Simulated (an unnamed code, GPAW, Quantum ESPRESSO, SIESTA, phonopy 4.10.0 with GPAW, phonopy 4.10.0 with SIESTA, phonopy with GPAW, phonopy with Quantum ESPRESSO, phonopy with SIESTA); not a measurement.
# LiMg (Pm-3m once relaxed): phonons from several programs, part 2 of 3

Aim: the phonons of LiMg (Pm-3m once relaxed) from the forces of several programs and bases.

Quantum ESPRESSO 7.5; DFT LDA, scalar-relativistic, plane waves, JTH PAW pseudopotentials (first level; the others are named where they enter).

So far, highest frequency (cm⁻¹): step 5 (force constants by phonopy, Quantum ESPRESSO LDA (own cell)) 334.

## Step 8: Force constants by phonopy, GPAW LDA (own cell)

Level of this step: DFT LDA, scalar-relativistic, plane waves, GPAW PAW setups (phonopy 4.10.0 with GPAW).

File phonons.py:

```python
import numpy as np
import phonopy

ph = phonopy.load('phonopy_disp.yaml', produce_fc=False, is_nac=False)
f = np.load('forces.npy')
ph.forces = f - f.mean(axis=1, keepdims=True)
ph.produce_force_constants()
ph.symmetrize_force_constants()
ph.run_mesh([2, 2, 2], is_gamma_center=True)
for q, w, x in zip(ph.mesh.qpoints, ph.mesh.weights, ph.mesh.frequencies):
    print('q', np.round(q, 4), 'weight', w, 'THz', np.round(x, 3))
ph.run_mesh([15, 15, 15], is_gamma_center=True)
ph.run_thermal_properties(temperatures=[100, 300], cutoff_frequency=0.05)
for t, F, S, C in zip(*ph.thermal_properties.thermal_properties):
    print(f'T {t:.0f} K  F {F:.3f} kJ/mol  S {S:.3f} J/K/mol  Cv {C:.3f} J/K/mol')
```

Run with:

```sh
> python phonons.py
```

What it wrote:

```text
q [0. 0. 0.] weight 1 THz [-0.    -0.    -0.     9.872  9.872  9.872]
q [-0.5  0.   0. ] weight 3 THz [4.753 4.753 5.1   8.756 9.312 9.312]
q [-0.5 -0.5  0. ] weight 3 THz [ 3.131  3.131  4.893  9.353 10.024 10.024]
q [-0.5 -0.5 -0.5] weight 1 THz [5.494 5.494 5.494 9.284 9.284 9.284]
T 100 K  F 7.702 kJ/mol  S 13.970 J/K/mol  Cv 23.638 J/K/mol
T 300 K  F 0.644 kJ/mol  S 53.312 J/K/mol  Cv 44.651 J/K/mol
```

Worked out from the results:

```
mean frequency                                                     : 227.4 cm⁻¹
Debye temperature (second moment)                                  : 456 K
logarithmic mean frequency                                         : 205.6 cm⁻¹
highest optical zone-centre mode (no LO-TO term)                   : 329.3 cm⁻¹
lowest optical zone-centre mode                                    : 329.3 cm⁻¹
lowest mode on the q mesh (acoustic ones at the zone centre apart) : 104.4 cm⁻¹
zero-point energy per atom                                         : 42.28 meV
heat capacity at 300 K                                             : 22.33 J/(mol atoms K)
vibrational entropy at 300 K                                       : 26.67 J/(mol atoms K)
```

No LO-TO term; unit eigenvectors of the mass-weighted matrix. Modes at Γ, with each element's share of the kinetic energy:

```
mode  frequency (cm⁻¹)  symmetry  Li %  Mg %
   1               0.0       T1u    22    78
   2               0.0       T1u    22    78
   3               0.0       T1u    22    78
   4             329.3       T1u    78    22
   5             329.3       T1u    78    22
   6             329.3       T1u    78    22
```

Frequencies (cm⁻¹) at each irreducible wavevector; negative means imaginary. Frequencies by wavevector:

```csv
q (fractions),star,mode 1,mode 2,mode 3,mode 4,mode 5,mode 6
0 0 0,1,0,0,0,329.3,329.3,329.3
-0.5 0 0,3,158.6,158.6,170.1,292.1,310.6,310.6
-0.5 -0.5 0,3,104.4,104.4,163.2,312,334.4,334.4
-0.5 -0.5 -0.5,1,183.3,183.3,183.3,309.7,309.7,309.7
```

Phonopy, no LO-TO term. The phonon branches at the labelled points (cm⁻¹):

```csv
point,branch 1,branch 2,branch 3,branch 4,branch 5,branch 6
Γ,0,0,0,329,329,329
halfway,108,108,112,314,321,321
X,159,159,170,292,311,311
halfway,129,138,161,311,316,324
M,104,104,163,312,334,334
halfway,75,136,165,299,317,333
Γ,0,0,0,329,329,329
halfway,127,127,161,308,323,323
R,183,183,183,310,310,310
halfway,134,142,170,309,320,326
X,159,159,170,292,311,311
jump to R,183,183,183,310,310,310
halfway,145,145,174,311,324,324
M,104,104,163,312,334,334
```

The phonon branches as a text plot (rows in cm⁻¹):

```
    327 |****      **********************  *      *****     *****
    314 |   ********************    **  *************************
    300 |     ** **         **        **               **
    286 |       *                                        *
    272 |
    258 |
    244 |
    230 |
    216 |
    202 |
    188 |                                     ***         *
    174 |      **                          **** ******  ** ****
    160 |      ***************        *** ****   **   ****  *  **
    146 |     *   **        *            **       ******     *
    132 |    *     **     *   *      *  *           ***       *
    118 |   **      **   *   *
    104 |   *         ****    **       *                       **
     91 |                 **        * *
     77 |  *                *  **    *
     63 |                    *
     49 |                     * *  **
     35 | *                    * *
     21 |*                      ** *
      7 |                         *
         Γ      X      M          Γ            R        X|R     M
```

The phonon density of states has structure finer than the step of the table below, so its rows give means over 20 cm⁻¹, whole bins alone (the curve runs from -10 to 354 cm⁻¹). Peaks (cm⁻¹: height): Li 310.9: 0.119; Mg 161.9: 0.0740, 327.0: 0.0164.

Phonopy on the run's constants, 17x17x17 mesh, Gaussian sigma 2.6 cm-1. Phonon density of states against wavenumber; means over each step; values in 1/cm⁻¹/cell:

| wavenumber (cm⁻¹) | Li | Mg |
| --- | --- | --- |
| 0 | 6.9e-6 | 2.4e-5 |
| 20 | 6.3e-5 | 2.2e-4 |
| 40 | 2.6e-4 | 9.4e-4 |
| 60 | 6.4e-4 | 0.00249 |
| 80 | 0.00130 | 0.00550 |
| 100 | 0.00263 | 0.0122 |
| 120 | 0.00381 | 0.0214 |
| 140 | 0.00375 | 0.0320 |
| 160 | 0.00177 | 0.0530 |
| 180 | 8.7e-5 | 0.00793 |
| 200 | 0 | 1.3e-6 |
| 220 | 0 | 0 |
| 240 | 0 | 0 |
| 260 | 0 | 0 |
| 280 | 3.7e-5 | 5.0e-7 |
| 300 | 0.0326 | 1.0e-3 |
| 320 | 0.0898 | 0.0103 |
| 340 | 0.0132 | 0.00299 |

Harmonic thermodynamic functions per atom, summed by phonopy over a mesh off the zone centre; melting is ignored. Thermodynamic functions:

```
T (K)  F_vib (meV/atom)  S (J/mol-atom/K)  C_V (J/mol-atom/K)
    0             42.28                 0                   0
   50             42.07             1.615               4.242
  100             39.91             6.996               11.82
  200             26.71              18.1               19.69
  300               3.3             26.67               22.33
  400            -27.89             33.26               23.41
  500             -65.2             38.55               23.94
  600            -107.5             42.94               24.24
  700              -154              46.7               24.42
  800            -204.1             49.97               24.54
  900            -257.4             52.86               24.63
 1000            -313.6             55.46               24.69
```

The highest mode goes from 334.1 cm⁻¹ in the first level to 334.4 cm⁻¹, in a cell 0.3 % larger.

## Step 9: Side by side: Quantum ESPRESSO LDA JTH PAW 50 (own cell) and GPAW LDA 650 (own cell)

Modes are matched by rank at each shared wavevector, so modes of unlike symmetry can be paired where their order differs.

Numbers from this step:

```
root-mean-square difference             : 1.27 cm⁻¹
largest difference                      : 3.13 cm⁻¹
root-mean-square difference on the path : 1.1 cm⁻¹
largest difference on the path          : 3.2 cm⁻¹
```

The 12 of 21 modes that differ most. Frequencies side by side:

| q (reciprocal lattice) | mode | Quantum ESPRESSO LDA JTH PAW 50 (own cell) (cm⁻¹) | GPAW LDA 650 (own cell) (cm⁻¹) |
| --- | --- | --- | --- |
| 0 0 0 | 4 | 330.2 | 329.3 |
| 0 0 0 | 5 | 330.2 | 329.3 |
| 0 0 0 | 6 | 330.2 | 329.3 |
| -0.5 0 0 | 1 | 159.4 | 158.6 |
| -0.5 0 0 | 2 | 159.4 | 158.6 |
| -0.5 0 0 | 4 | 291.5 | 292.1 |
| -0.5 -0.5 0 | 1 | 107.6 | 104.4 |
| -0.5 -0.5 0 | 2 | 107.6 | 104.4 |
| -0.5 -0.5 0 | 3 | 164 | 163.2 |
| -0.5 -0.5 -0.5 | 1 | 185 | 183.3 |
| -0.5 -0.5 -0.5 | 2 | 185 | 183.3 |
| -0.5 -0.5 -0.5 | 3 | 185 | 183.3 |

Lines: Quantum ESPRESSO LDA JTH PAW 50 (own cell). Phonon branches along the path, in cm⁻¹:

| point | branch 1 | branch 2 | branch 3 | branch 4 | branch 5 | branch 6 |
| --- | --- | --- | --- | --- | --- | --- |
| Γ | 0 | 0 | 0 | 330 | 330 | 330 |
| halfway | 109 | 109 | 112 | 315 | 322 | 322 |
| X | 159 | 159 | 170 | 292 | 311 | 311 |
| halfway | 131 | 140 | 162 | 312 | 315 | 324 |
| M | 108 | 108 | 164 | 312 | 334 | 334 |
| halfway | 76 | 137 | 166 | 299 | 317 | 334 |
| Γ | 0 | 0 | 0 | 330 | 330 | 330 |
| halfway | 129 | 129 | 162 | 308 | 323 | 323 |
| R | 185 | 185 | 185 | 310 | 310 | 310 |
| halfway | 136 | 144 | 172 | 309 | 319 | 326 |
| X | 159 | 159 | 170 | 292 | 311 | 311 |
| R | 185 | 185 | 185 | 310 | 310 | 310 |
| halfway | 148 | 148 | 175 | 311 | 324 | 324 |
| M | 108 | 108 | 164 | 312 | 334 | 334 |

The same for GPAW LDA 650 (own cell):

| point | branch 1 | branch 2 | branch 3 | branch 4 | branch 5 | branch 6 |
| --- | --- | --- | --- | --- | --- | --- |
| Γ | 0 | 0 | 0 | 329 | 329 | 329 |
| X | 159 | 159 | 170 | 292 | 311 | 311 |
| M | 104 | 104 | 163 | 312 | 334 | 334 |
| Γ | 0 | 0 | 0 | 329 | 329 | 329 |
| R | 183 | 183 | 183 | 310 | 310 | 310 |
| X | 159 | 159 | 170 | 292 | 311 | 311 |
| R | 183 | 183 | 183 | 310 | 310 | 310 |
| M | 104 | 104 | 163 | 312 | 334 | 334 |

The first set of phonon branches as a text plot (rows in cm⁻¹):

```
    327 |****      **********************  *      *****     *****
    314 |   ********************    **  *************************
    300 |     *  **         **        **               **
    286 |      **                                        *
    272 |
    258 |
    244 |
    230 |
    216 |
    202 |
    188 |                                    ****         **
    174 |      **                          **** ******  ** ****
    160 |      ***************        ******     **   ****  *  **
    146 |     *   **      * *            **       ******     *
    132 |    *     **         *      *  *           ***       *
    118 |   **      *** **   *                                 *
    104 |   *         *****   **       *                        *
     91 |                  **       * *
     77 |  *                   **    *
     63 |                    *
     49 |                     * *  **
     35 | *                    ***
     21 |*                       * *
      7 |                         *
         Γ      X      M          Γ            R         R      M
```

Differences on the mesh leave out the acoustic modes at Γ and count each listed wavevector once.

The largest difference on the solved modes is 3.1 cm⁻¹, 0.94 % of the first level's highest frequency, between 108 and 104 cm⁻¹ as paired by rank.

## Step 10: The level's own cell, SIESTA LDA DZ

A level has its own equilibrium cell, which is sought here; levels that aren't relaxed below take the first one's cell. Strictly confined atomic orbitals (DZ) keep the basis small; forces then carry an error of the basis and a ripple from the real-space grid.

This step: DFT LDA, numerical atomic orbitals (DZ), PseudoDojo norm-conserving pseudopotentials converted to PSML (SIESTA 5.4.2).

File relax.py:

```python
import os
import numpy as np
from ase.io import read, write
from ase.units import Rydberg
from ase.calculators.siesta import Siesta
from ase.calculators.siesta.parameters import Species
from ase.constraints import FixSymmetry
from ase.optimize import BFGS
from ase.filters import FrechetCellFilter

def calculator(label):
    return Siesta(label='siesta', directory=label, command='mpirun -n 4 siesta < PREFIX.fdf > PREFIX.out', xc='PW92', basis_set='DZ',
                  energy_shift=0.02 * Rydberg, mesh_cutoff=800 * Rydberg, spin='non-polarized', pseudo_path=os.path.abspath('pseudo'), symlink_pseudos=True,
                  species=[Species(symbol=e, basis_set='DZ', pseudopotential=e + '.psml') for e in ['Li', 'Mg']],
                  fdf_arguments={'kgrid.MonkhorstPack': ['12 0 0 0.0', '0 12 0 0.0', '0 0 12 0.0'], 'SCF.DM.Tolerance': 1e-6, 'MaxSCFIterations': 200, 'SCF.MustConverge': True,
                                 'ElectronicTemperature': '0.1 eV', 'SCF.Mixer.Weight': 0.2, 'SCF.Mixer.History': 8, 'Diag.ParallelOverK': True, 'PAO.Polarization.NonPerturbative': True,
                                 'Grid.CellSampling': ['0.5 0.5 0.0', '0.5 0.0 0.5', '0.0 0.5 0.5']})

atoms = read('POSCAR')
atoms.set_constraint(FixSymmetry(atoms, symprec=1e-3))
atoms.calc = calculator('relax')
opt = BFGS(FrechetCellFilter(atoms), trajectory='relax.traj')
if not opt.run(fmax=0.002, steps=80):
    raise RuntimeError('relaxation not converged')
print('cell', atoms.cell.cellpar().round(4), 'volume per atom', round(atoms.get_volume() / len(atoms), 4))
```

File POSCAR:

```
Li Mg
 1.0000000000000000
     3.3599934425926095    0.0000000000000000    0.0000000000000000
     0.0000000000000000    3.3599934425926095    0.0000000000000000
     0.0000000000000000    0.0000000000000000    3.3599934425926099
 Li  Mg 
   1   1
Direct
  0.0000000000000000  0.0000000000000000  0.0000000000000000
  0.5000000000000000  0.5000000000000000  0.5000000000000000
```

Run with:

```sh
> python relax.py
```

What it wrote:

```text
[clock times left out]
Step          Energy          fmax
BFGS:    0    -1802.632342        0.305972
BFGS:    1    -1802.636201        0.281991
BFGS:    2    -1802.658834        0.009459
BFGS:    3    -1802.658858        0.000239
cell [ 3.4581  3.4581  3.4581 90.     90.     90.    ] volume per atom 20.6766
```

Step by step:

```
step  energy less that of the first step (eV)  volume (Å³)
   1                                   0.0000        37.93
   2                                  -0.0039        38.18
   3                                  -0.0265        41.24
   4                                  -0.0265        41.35
```

```csv
"conventional cell, symmetrised",before,after,change
a (Å),3.360,3.458,+2.9 %
b (Å),3.360,3.458,+2.9 %
c (Å),3.360,3.458,+2.9 %
volume (Å³/atom),18.97,20.68,+9.0 %
```

Final coordinates:

```
Li Mg
1.0
     3.45809    0.00000    0.00000
     0.00000    3.45809    0.00000
     0.00000    0.00000    3.45809
Li Mg
1 1
Direct
  0.00000 0.00000 0.00000
  0.50000 0.50000 0.50000
```

Worked out from the results:

| Property | Result |
| --- | --- |
| volume per atom | 20.68 Å³ |

Its volume is 9.0 % above that of the first level, more than one functional should allow: the basis or the potentials of one of the two are at fault.

## Step 11: Forces on displaced supercells, SIESTA LDA DZ (own cell)

File forces.py:

```python
import os
import numpy as np
from ase.io import read, write
from ase.units import Rydberg
from ase.calculators.siesta import Siesta
from ase.calculators.siesta.parameters import Species
from glob import glob

def calculator(label):
    return Siesta(label='siesta', directory=label, command='mpirun -n 4 siesta < PREFIX.fdf > PREFIX.out', xc='PW92', basis_set='DZ',
                  energy_shift=0.02 * Rydberg, mesh_cutoff=800 * Rydberg, spin='non-polarized', pseudo_path=os.path.abspath('pseudo'), symlink_pseudos=True,
                  species=[Species(symbol=e, basis_set='DZ', pseudopotential=e + '.psml') for e in ['Li', 'Mg']],
                  fdf_arguments={'kgrid.MonkhorstPack': ['5 0 0 0.0', '0 5 0 0.0', '0 0 5 0.0'], 'SCF.DM.Tolerance': 1e-6, 'MaxSCFIterations': 200, 'SCF.MustConverge': True,
                                 'ElectronicTemperature': '0.1 eV', 'SCF.Mixer.Weight': 0.2, 'SCF.Mixer.History': 8, 'Diag.ParallelOverK': True, 'PAO.Polarization.NonPerturbative': True,
                                 'Grid.CellSampling': ['0.5 0.5 0.0', '0.5 0.0 0.5', '0.0 0.5 0.5']})

forces = []
for name in sorted(glob('POSCAR-*')):
    atoms = read(name, format='vasp')
    atoms.calc = calculator(name.replace('POSCAR', 'disp'))
    forces.append(atoms.get_forces())
    print(name, 'energy', round(atoms.get_potential_energy(), 6), 'eV  largest force', round(float(abs(forces[-1]).max()), 5), 'eV/A', flush=True)
np.save('forces.npy', np.array(forces))
```

File POSCAR:

```
Li Mg
 1.0000000000000000
     3.4580895999999992    0.0000000000000000    0.0000000000000000
     0.0000000000000000    3.4580895999999992    0.0000000000000000
     0.0000000000000000    0.0000000000000000    3.4580895999999992
 Li  Mg 
   1   1
Direct
  0.0000000000000000  0.0000000000000000  0.0000000000000000
  0.5000000000000000  0.5000000000000000  0.5000000000000000
```

File displace.py:

```python
import phonopy
from phonopy.interface.calculator import read_crystal_structure, write_supercells_with_displacements

cell, info = read_crystal_structure('POSCAR', interface_mode='vasp')
ph = phonopy.Phonopy(cell, supercell_matrix=[2, 2, 2], primitive_matrix='P')
ph.generate_displacements(distance=0.01)
write_supercells_with_displacements('vasp', ph.supercell, ph.supercells_with_displacements)
ph.save('phonopy_disp.yaml')
print(len(ph.supercells_with_displacements), 'displaced supercells of', len(ph.supercell), 'atoms')
```

Run with:

```sh
> python displace.py
> python forces.py
```

What it wrote:

```text
POSCAR-001 energy -14421.161533 eV  largest force 0.03512 eV/A
POSCAR-002 energy -14421.161498 eV  largest force 0.04243 eV/A
```

Numbers from this step:

```
net force left over, by displaced cell : 1.50e-4, 9.90e-4 eV/Å
```

The largest force components lie between 0.035 and 0.042 eV/Å.

## Step 12: From forces to phonons, SIESTA LDA DZ (own cell)

phonons.py is that of step 8.

Run with:

```sh
> python phonons.py
```

What it wrote:

```text
q [0. 0. 0.] weight 1 THz [-0.   -0.   -0.   10.63 10.63 10.63]
q [-0.5  0.   0. ] weight 3 THz [ 5.436  5.436  7.467  8.705  8.705 14.179]
q [-0.5 -0.5  0. ] weight 3 THz [ 1.75   1.75   5.199  8.954 15.12  15.12 ]
q [-0.5 -0.5 -0.5] weight 1 THz [ 7.313  7.313  7.313 11.255 11.255 11.255]
T 100 K  F 9.273 kJ/mol  S 13.207 J/K/mol  Cv 20.568 J/K/mol
T 300 K  F 2.834 kJ/mol  S 48.794 J/K/mol  Cv 42.407 J/K/mol
```

Worked out from the results:

* mean frequency: 271.2 cm⁻¹
* Debye temperature (second moment): 565 K
* logarithmic mean frequency: 231.2 cm⁻¹
* highest optical zone-centre mode (no LO-TO term): 354.6 cm⁻¹
* lowest optical zone-centre mode: 354.6 cm⁻¹
* lowest mode on the q mesh (acoustic ones at the zone centre apart): 58.36 cm⁻¹
* zero-point energy per atom: 50.43 meV
* heat capacity at 300 K: 21.21 J/(mol atoms K)
* vibrational entropy at 300 K: 24.41 J/(mol atoms K)

No LO-TO term; unit eigenvectors of the mass-weighted matrix. Modes at Γ, with each element's share of the kinetic energy:

```
mode  frequency (cm⁻¹)  symmetry  Li %  Mg %
   1               0.0       T1u    22    78
   2               0.0       T1u    22    78
   3               0.0       T1u    22    78
   4             354.6       T1u    78    22
   5             354.6       T1u    78    22
   6             354.6       T1u    78    22
```

(Continued in part 3 of 3.)

[Host names and launcher messages were left out of these logs when they were recorded.]

[Logs are printed without paths, hosts, clocks, repeated set-up lines and the standing remarks that a program may print on its own settings, such as how far it seeks lower states.]

[Hosts, paths, dates, database ids (printed as entryN), source tags and the programs' standing remarks are cut or masked in the printed files.]
